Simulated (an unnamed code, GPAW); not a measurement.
## Second-order optical response of SnSeS (model structure)

How strongly does SnSeS (model structure) double the frequency of light? The cell was made here by substitution or stacking, whether or not such a phase is known. The cell is first relaxed with the unnamed code.

Calculated with GPAW 26.7.0; DFT, RPBE, plane-wave PAW (GPAW data sets), scalar-relativistic, independent-particle second-harmonic generation.

### 1. The structure

The cell holds 3 atoms: 1 Sn, 1 Se and 1 S. Cell: a = 3.317 Å, b = 3.317 Å, c = 29.354 Å, α = 90.0°, β = 90.0°, γ = 120.0°. All Ti replaced by Sn in a single layer of TiSeS. Vacuum lies along c. The height across the vacuum is the one that the program set for its solve, not the one typed.

### 2. Relaxation

The structure was built or cut out here, so it is relaxed before any spectrum is computed.

This step: DFT, RPBE, plane-wave PAW, default files, scalar-relativistic, relaxation (unnamed code).

File input.yaml:

```yaml
crystal:
  lattice:
    - [3.3170257316, 2.9e-09, 0.0]
    - [-1.6585128683, 2.8726285471, 0.0]
    - [0.0, 0.0, 18.92030911]
  atoms:
    - { symbol: Sn, position: [0.0, 0.0, 0.49346447] }
    - { symbol: Se, position: [0.6666666667, 0.3333333333, 0.57338539] }
    - { symbol: S, position: [0.3333333333, 0.6666666667, 0.42661461] }
  periodic: [true, true, false]
kpoints:
  mp_grid: { grid: [8, 8, 1] }
scf:
  occupations: { method: fermi_dirac, width: 0.05 }
hamiltonian:
  xc: rpbe
output:
  forces: true
  stress: true
relax:
  f_tol: 0.02
  max_steps: 50
  cell: {}
```

On the command line:

```bash
$ dft run input.yaml --threads 1 --pin off --max-ram 4096MiB --backend cpu --events-out ev --progress --plain --runs-dir out
```

Numbers of over 12 decimals in the logs are rounded to 6 here.

What it wrote:

```text
[...]
F+E_penalty+E_count = -12414.55306549 eV   max|allowed force component| = 1.336e-3 eV/Å   (the final SCF, on the basis selected at the relaxed cell)
  cell:  # Å, volume = 371.8353 Å³
    - [3.824522, 3.3360543930162142e-9, 0]
    - [-1.912261, 3.312133, 0]
    - [0, 0, 29.353897]
  atoms:
    - { symbol: Sn, position: [-1.9202399361160467e-19, 5.246193089846468e-19, 0.319082] }
    - { symbol: Se, position: [0.666667, 0.333333, 0.374199] }
    - { symbol: S, position: [0.333333, 0.666667, 0.269344] }
[key lines of the parts left out:]
SCF converged after 8 iterations
Free energy (F): -12414.553065 eV
Fermi energy:    -5.706834 eV
P = ½ c Tr σ = 0.0295 N/m
```

Elapsed: 52 s, on 1 thread of Arm Neoverse V2, shared host; peak memory 0.49 GiB.

With the open boundary the program solves in a cell lengthened to 29.4 Å along the normal; volumes below are of that cell.

Relaxation path:

| step | energy less that of the first step (eV) | largest force component (eV/Å) | volume (Å³) |
| --- | --- | --- | --- |
| 1 | 0.0000 | 6.6074 | 279.70 |
| 2 | -1.9690 | 1.9993 | 290.95 |
| 3 | -2.7992 | 0.8727 | 319.98 |
| 4 | -3.1583 | 0.2371 | 349.78 |
| 5 | -3.2130 | 0.0523 | 365.88 |
| 6 | -3.2151 | 0.0332 | 370.15 |
| 7 | -3.2152 | 0.0057 | 370.24 |
| 8* | -3.2296 | 0.0119 | 370.24 |
| 9 | -3.2299 | 0.0014 | 371.84 |
| 10* | -3.2300 | 0.0013 | 371.84 |

Relaxation steps marked * repeat the geometry before them on a plane-wave basis chosen anew for their cell, so energy and pressure can jump there.

Forces are held to the 6 operations that the run works with; a distortion that breaks them can't arise in this run.

| cell as run | before | after | change |
| --- | --- | --- | --- |
| a (Å) | 3.317 | 3.825 | +15.3 % |
| b (Å) | 3.317 | 3.825 | +15.3 % |

The atoms that moved most (Å, along periodic axes as changes of fractional coordinates times the final cell, across vacuum about the mean position):

| atom | dx | dy | dz | length |
| --- | --- | --- | --- | --- |
| S3 | 0.000 | 0.000 | -0.165 | 0.165 |
| Se2 | 0.000 | 0.000 | 0.136 | 0.136 |
| Sn1 | 0.000 | 0.000 | 0.030 | 0.030 |

Final coordinates:

```xyz
3
Lattice="3.8245 0.0000 0.0000 -1.9123 3.3121 0.0000 0.0000 0.0000 29.3539" Properties=species:S:1:pos:R:3
Sn    0.0000    0.0000    9.3663
Se    1.9123    1.1040   10.9842
S     0.0000    2.2081    7.9063
```

The relaxation ends with a largest force component of 0.0013 eV/Å.

### 3. Ground state

First the ground state: is it a metal or has it a gap?

This step: DFT, RPBE, plane-wave PAW (GPAW data sets), scalar-relativistic, ground state (GPAW 26.7.0).

The cell differs from the one that the last finished run ended in (c 29.354 → 18.920 Å).

File gs.py:

```python
from ase import Atoms
from ase.dft.bandgap import bandgap
from gpaw import GPAW, PW, FermiDirac

atoms = Atoms(['Sn', 'Se', 'S'],
              cell=[[3.824521611697, 0.000000003295, 0.000000000000],
                    [-1.912260808703, 3.312132871405, 0.000000000000],
                    [0.000000000000, 0.000000000000, 18.920309110000]],
              scaled_positions=[[1.000000000000, 0.000000000000, 0.495827879800],
                                [0.666666666667, 0.333333333333, 0.581338697500],
                                [0.333333333333, 0.666666666667, 0.418661302500]],
              pbc=[True, True, False])
atoms.calc = GPAW(mode=PW(500), xc='RPBE', kpts={'size': (7, 7, 1), 'gamma': True},
                  occupations=FermiDirac(0.05), maxiter=150, txt='gs.txt')
print('energy (eV)', atoms.get_potential_energy())
print('Fermi level (eV)', atoms.calc.get_fermi_level())
print('valence electrons', atoms.calc.get_number_of_electrons())
print('gap (eV)', bandgap(atoms.calc, output=None)[0])
print('direct gap (eV)', bandgap(atoms.calc, direct=True, output=None)[0])
atoms.calc.write('gs.gpw')
```

On the command line:

```bash
$ OMP_NUM_THREADS=1 python gs.py
```

What it wrote:

```text
__  _  _
 | _ |_)|_||  |
 |__||  | ||/\| - 26.7.0

Versions:
  Python: 3.12.14
  ASE:    3.29.0
  Numpy:  2.5.5
  Scipy:  1.18.1
  Libxc:  7.0.0

Input parameters:
  mode=PW(ecut=500.0),
  kpts=MonkhorstPack(size=(7, 7, 1), gamma=True),
  maxiter=150,
  occupations=Occupations(name='fermi-dirac', width=0.05, fixmagmom=False),
  xc=XC(name='RPBE')

Diagonalizing LCAO Hamiltonian
Converting LCAO to pw mode

[...]
|         15 |         1.955 |     0.000 |
|         16 |         1.955 |     0.000 |

Gap: 1.142 eV
Transition (v -> c):
  (s=0, k=0, n=12, [0.00, 0.00, 0.00]) -> (s=0, k=5, n=13, [0.43, 0.00, 0.00])
Direct/indirect transitions are different
Direct gap: 1.480 eV
Transition at: (s=0, k=5, n=12, [0.43, 0.00, 0.00])
vacuum-level: 3.397  # V

--- standard output ---
energy (eV) -11.800927
Fermi level (eV) -2.279254
valence electrons 26.0
gap (eV) 1.141848
direct gap (eV) 1.480480
[key lines of the parts left out:]
Converged in 11 steps
Free energy:     -11.800929
dipole moment: (-5.854966, -11.269924, 0.033119)  # |e|*Ang
```

Numbers from this step:

```
energy                 : -11.80 eV
Fermi energy           : -2.279 eV
gap on the k-mesh      : 1.142 eV
direct gap on the mesh : 1.480 eV
electrons              : 26
```

There is a gap, 1.14 eV on this mesh (points off the mesh can give less).

### 4. Momentum matrix elements

First the matrix elements, on the mesh without point-group folding.

This step: DFT, RPBE, plane-wave PAW (GPAW data sets), scalar-relativistic, bands at fixed density, momentum matrix elements (GPAW 26.7.0).

File nlo.py:

```python
from ase.dft.bandgap import bandgap
from gpaw import GPAW, FermiDirac
from gpaw.nlopt.matrixel import make_nlodata

calc = GPAW('gs.gpw').fixed_density(kpts={'size': (18, 18, 1), 'gamma': True}, nbands=32, convergence={'bands': 26},
                                    occupations=FermiDirac(0.001), symmetry={'point_group': False, 'time_reversal': True}, txt='nlo.txt')
print('gap (eV)', bandgap(calc, output=None)[0])
print('direct gap (eV)', bandgap(calc, direct=True, output=None)[0])
print('top band over the Fermi level (eV)', min(calc.get_eigenvalues(kpt=k)[25] for k in range(len(calc.get_ibz_k_points()))) - calc.get_fermi_level())
calc.write('nlo.gpw', mode='all')
make_nlodata('nlo.gpw', ni=1, nf=26).write('mml.npz')
```

On the command line:

```bash
$ OMP_NUM_THREADS=1 python nlo.py
```

What it wrote:

```text
Diagonalizing LCAO Hamiltonian
Converting LCAO to pw mode
convergence criteria:
- Maximum integral of absolute [eigenst]ate change: 4e-08 eV^2 / valence electron
maximum number of iterations: 150

SCF iterations
|iter     |      energy | eigst |  dens |
|iter:   1||             | +2.34 |       |
|iter:   2||             | +1.18 |       |
|iter:   3||             | +0.14 |       |
[...]
|iter:  10||             | -6.59 |       |
|iter:  11||             | -7.25 |       |
|iter:  12||             | -7.73c|       |
SCF steps: 12
  __  _  _
 | _ |_)|_||  |
[...]
Versions:
  Python: 3.12.14
  ASE:    3.29.0
  Numpy:  2.5.5
  Scipy:  1.18.1
  Libxc:  7.0.0

Input parameters:
  mode=PW(ecut=500.0),
  convergence={'bands': 26},
  gpts=array([20, 20, 98]),
  kpts=MonkhorstPack(size=(18, 18, 1), gamma=True),
  maxiter=150,
  nbands=32,
  occupations=Occupations(name='fermi-dirac', width=0.001, fixmagmom=False),
  parallel={},
  symmetry=Symmetry(point_group=False),
  xc=XC(name='RPBE')

--- standard output ---
gap (eV) 1.049322
direct gap (eV) 1.409530
top band over the Fermi level (eV) 9.267266
Calculating momentum matrix elements for spin channel 0.
```

This step gave:

```
direct gap on the mesh : 1.410 eV
```

### 5. Second-harmonic generation

The second-order response, which needs sums over three bands.

This step: DFT, RPBE, plane-wave PAW (GPAW data sets), scalar-relativistic, independent-particle second-harmonic generation (GPAW 26.7.0).

File shg.py:

```python
import numpy as np
from gpaw.mpi import world
from gpaw.nlopt.basic import NLOData
from gpaw.nlopt.shg import get_shg

nlodata = NLOData.load('mml.npz', comm=world)
w = np.linspace(0.05, 6, 121)
for pol in ['xxy', 'xxz', 'zxx', 'zzz']:
    x = get_shg(nlodata, freqs=w, eta=0.05, pol=pol, eshift=0.5, gauge='lg', out_name=f'shg_{pol}.npy')
    np.savetxt(f'shg_{pol}.txt', np.c_[w, x[1].real * 1e12, x[1].imag * 1e12], fmt='%.5g', header='eV, Re and Im chi(2) in pm/V')
```

On the command line:

```bash
$ OMP_NUM_THREADS=1 python shg.py
```

What it wrote:

```text

--- standard output ---
Calculating SHG spectrum (in 1 cores).
Calculation in the lg gauge for element xxy.

Calculating SHG spectrum (in 1 cores).
Calculation in the lg gauge for element xxz.

Calculating SHG spectrum (in 1 cores).
Calculation in the lg gauge for element zxx.

Calculating SHG spectrum (in 1 cores).
Calculation in the lg gauge for element zzz.
```

This step gave:

| Quantity | Value |
| --- | --- |
| largest chi(2) component at low energy | 22.45 nm pm/V |
| largest chi(2) at a resonance | 871.7 nm pm/V |

The |χ(2)(−2ω;ω,ω)| by pump photon energy; values in nm pm/V:

| pump photon energy (eV) | xxy | xxz | zxx | zzz |
| --- | --- | --- | --- | --- |
| 0.5 | 28.2 | 20.3 | 27.8 | 1.49 |
| 1.0 | 244 | 103 | 77.1 | 2.87 |
| 1.5 | 273 | 87.0 | 133 | 5.96 |
| 2.0 | 295 | 217 | 346 | 11.1 |
| 2.5 | 555 | 218 | 263 | 8.21 |
| 3.0 | 134 | 48.2 | 220 | 63.2 |
| 3.5 | 164 | 82.3 | 334 | 90.5 |
| 4.0 | 92.1 | 16.1 | 291 | 37.0 |
| 4.5 | 87.4 | 59.0 | 45.0 | 116 |
| 5.0 | 35.5 | 22.8 | 54.5 | 121 |
| 5.5 | 12.2 | 29.3 | 100 | 92.4 |
| 6.0 | 3.88 | 8.32 | 27.8 | 11.9 |

### 6. Shift current

The shift current is the intrinsic part of the bulk photovoltaic effect.

This step: DFT, RPBE, plane-wave PAW (GPAW data sets), scalar-relativistic, independent-particle shift current (GPAW 26.7.0).

File shift.py:

```python
import numpy as np
from ase.units import Ha
from gpaw.mpi import world
from gpaw.nlopt.basic import NLOData
from gpaw.nlopt.shift import get_shift

nlodata = NLOData.load('mml.npz', comm=world)
w = np.linspace(0.0, 8, 121)
for pol in ['xxy', 'xxz', 'zxx', 'zzz']:
    x = get_shift(nlodata, freqs=w, eta=0.1, pol=pol, eshift=0.5 / Ha, Etol=0.01, out_name=f'shift_{pol}.npy')
    np.savetxt(f'shift_{pol}.txt', np.c_[w, x[1].real * 1e6], fmt='%.5g', header='eV, sigma in uA/V^2')
```

On the command line:

```bash
$ OMP_NUM_THREADS=1 python shift.py
```

What it wrote:

```text

--- standard output ---
Calculating shift current (in 1 cores).
Calculation for element xxy.

Calculating shift current (in 1 cores).
Calculation for element xxz.

Calculating shift current (in 1 cores).
Calculation for element zxx.

Calculating shift current (in 1 cores).
Calculation for element zzz.
```

This step gave:

- largest shift conductivity in size: 25.07 nm uA/V²

Shift-current conductivity against photon energy; values in nm uA/V²:

| photon energy (eV) | xxy | xxz | zxx | zzz |
| --- | --- | --- | --- | --- |
| 0.0 | 0 | 0 | 0 | 0 |
| 0.5 | 0.0896 | -0.0115 | -0.0124 | -0.00201 |
| 1.0 | 0.248 | -0.0283 | -0.0365 | -0.00451 |
| 1.5 | 0.808 | -0.0831 | -0.135 | -0.00881 |
| 2.0 | 8.85 | -1.04 | -1.69 | -0.0238 |
| 2.5 | 12.9 | -0.203 | -2.60 | -0.116 |
| 3.0 | 6.88 | 2.40 | 0.547 | -0.256 |
| 3.5 | 17.7 | -1.26 | 1.22 | -0.577 |
| 4.0 | 3.25 | 5.00 | 5.47 | -0.232 |
| 4.5 | -4.78 | -0.358 | -1.20 | 0.165 |
| 5.0 | -3.12 | -7.09 | -3.64 | 0.209 |
| 5.5 | -4.46 | -22.7 | -3.35 | 0.503 |
| 6.0 | -0.999 | -18.1 | -0.958 | -0.593 |
| 6.5 | -5.75 | -17.0 | -0.887 | -2.46 |
| 7.0 | -10.6 | 7.65 | -0.331 | -0.979 |
| 7.5 | -1.72 | -0.890 | -0.291 | -1.40 |
| 8.0 | -2.84 | -0.688 | -0.836 | 1.32 |

### 7. Broadening in the shift current, 0.2 eV

Only the lines' width or shape changes, not the transitions.

File shift.py:

```python
import numpy as np
from ase.units import Ha
from gpaw.mpi import world
from gpaw.nlopt.basic import NLOData
from gpaw.nlopt.shift import get_shift

nlodata = NLOData.load('mml.npz', comm=world)
w = np.linspace(0.0, 8, 121)
for pol in ['xxy', 'xxz']:
    x = get_shift(nlodata, freqs=w, eta=0.2, pol=pol, eshift=0.5 / Ha, Etol=0.01, out_name=f'shift_{pol}.npy')
    np.savetxt(f'shift_{pol}.txt', np.c_[w, x[1].real * 1e6], fmt='%.5g', header='eV, sigma in uA/V^2')
```

On the command line:

```bash
$ OMP_NUM_THREADS=1 python shift.py
```

What it wrote:

```text

--- standard output ---
Calculating shift current (in 1 cores).
Calculation for element xxy.

Calculating shift current (in 1 cores).
Calculation for element xxz.
```

Numbers from this step:

| Quantity | Value |
| --- | --- |
| largest shift conductivity in size | 19.93 nm uA/V² |

Shift-current conductivity against photon energy; values in nm uA/V²:

| photon energy (eV) | xxy | xxz |
| --- | --- | --- |
| 0.0 | 0 | 0 |
| 0.2 | 0.0653 | -0.00878 |
| 0.4 | 0.137 | -0.0180 |
| 0.6 | 0.221 | -0.0282 |
| 0.8 | 0.331 | -0.0402 |
| 1.0 | 0.484 | -0.0557 |
| 1.2 | 0.723 | -0.0785 |
| 1.4 | 1.14 | -0.118 |
| 1.6 | 2.01 | -0.205 |
| 1.8 | 4.24 | -0.442 |
| 2.0 | 8.29 | -0.840 |
| 2.2 | 11.7 | -0.866 |
| 2.4 | 11.4 | -0.391 |
| 2.6 | 8.35 | 0.114 |
| 2.8 | 4.22 | 0.582 |
| 3.0 | 6.94 | 1.45 |
| 3.2 | 12.0 | 1.40 |
| 3.4 | 15.2 | 0.314 |
| 3.6 | 13.4 | 0.0369 |
| 3.8 | 9.77 | 2.74 |
| 4.0 | 4.98 | 3.10 |
| 4.2 | 1.69 | 0.848 |
| 4.4 | -4.26 | -0.424 |
| 4.6 | -4.19 | -2.15 |
| 4.8 | -6.14 | -4.97 |
| 5.0 | -3.09 | -7.42 |
| 5.2 | -3.24 | -10.8 |
| 5.4 | -4.27 | -16.0 |
| 5.6 | -2.93 | -19.9 |
| 5.8 | -1.14 | -18.7 |
| 6.0 | -1.24 | -16.1 |
| 6.2 | -2.09 | -13.4 |
| 6.4 | -4.09 | -15.2 |
| 6.6 | -6.04 | -10.9 |
| 6.8 | -7.98 | -3.20 |
| 7.0 | -8.19 | 2.34 |
| 7.2 | -5.67 | 1.38 |
| 7.4 | -3.45 | -0.116 |
| 7.6 | -3.34 | -2.36 |
| 7.8 | -3.15 | -2.02 |
| 8.0 | -2.70 | -1.01 |

### 8. What came out

```
largest chi(2) component at low energy (second-harmonic generation, zxx, scissors 0.5 eV)     : 22.4 nm pm/V
largest shift conductivity in size (shift current, scissors 0.5 eV)                           : 25.1 nm uA/V²
largest shift conductivity in size (broadening in the shift current, 0.2 eV, scissors 0.5 eV) : 19.9 nm uA/V²
```

In words: The largest component at low energy is 22.4 nm pm/V with a scissors shift of 0.5 eV; the highest resonance of the components run reaches 872 nm pm/V on the program's fine grid, a height that hangs on mesh and broadening. Heights and fine structure depend on the k-mesh and the broadening typed. These are independent-particle sums without local fields or excitons; the scissors shift is typed, and χ(2) falls as the gap grows. The scripts print values over the cell's volume; the tables give them times the cell height, 1.89 nm. Far below the gap xxz and zxx should agree (Kleinman symmetry); they don't here, so these values are doubtful.

[Machine, clock and banner lines and Python warnings are left out of the logs.]

[Logs are printed without paths, hosts, clocks, repeated set-up lines and the standing remarks that a program may print on its own settings, such as how far it seeks lower states.]

[Hosts, paths, dates, database ids (printed as entryN), source tags and the programs' standing remarks are cut or masked in the printed files.]
